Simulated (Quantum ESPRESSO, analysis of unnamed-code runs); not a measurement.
Records of electronic-structure calculations. Some values are withheld and marked by numbers in brackets.

### GaP (F-43m):H_i (0), modes by finite differences (Quantum ESPRESSO)

The cell holds 55 atoms: 27 Ga, 27 P and 1 H. Its edges and angles: a = 11.657 Å, b = 11.657 Å, c = 11.657 Å, α = 60.0°, β = 60.0°, γ = 60.0°. It derives from GaP. Nearest the centre at fractional (0.533, 0.533, 0.200): H55 at 0.60 Å, P26 at 0.88 Å, Ga33 at 2.43 Å, Ga45 at 2.43 Å, Ga49 at 2.44 Å, P20 at 2.86 Å, P8 at 2.86 Å, P30 at 2.87 Å.

```yaml
method: Quantum ESPRESSO plane-wave DFT, PBE, GBRV 1.5 PBE potentials; relaxation of all atoms of a defect supercell at fixed charge in a uniform background (and 2 further levels or steps)
program: Quantum ESPRESSO 7.5 and analysis of the unnamed code runs 0.2.0
settings_of_one_run: cutoff 612.256 eV, 333 bands, valence Ga: 19.0, H: 1.0, P: 5.0 e, potential kinds Ga: us, H: us, P: us
cost: 31 runs, 3 h in all on 4 MPI ranks of Arm Neoverse V1, shared host (the runs of this entry)
notes: Limits: harmonic modes at zero temperature, one cell at the zone centre, and PBE’s own bond lengths, which move frequencies by a few per cent; hydrogen in a bridge or a short hydrogen bond is strongly anharmonic, and modes on the outer displaced atoms depend on the cut.
atoms_displaced: 5
highest_modes: [2]
highest_mode_lies_on: [1]
```

Fill in the bracketed values.

[1] highest mode lies on (H_i (antibonding, by P)): H55, share 0.97. The highest mode lies at 1887 cm⁻¹, with a share of 0.97 on H55.
[2] highest modes (H_i (antibonding, by P)): 1887, 740 (2 modes), 338 (3 modes), 319 (3 modes) cm⁻¹. The highest mode lies at 1887 cm⁻¹, with a share of 0.97 on H55.

[Logs are printed without paths, hosts, clocks, repeated set-up lines and the standing remarks that a program may print on its own settings, such as how far it seeks lower states.]

[Hosts, paths, dates, database ids (printed as entryN), source tags and the programs' standing remarks are cut or masked in the printed files.]
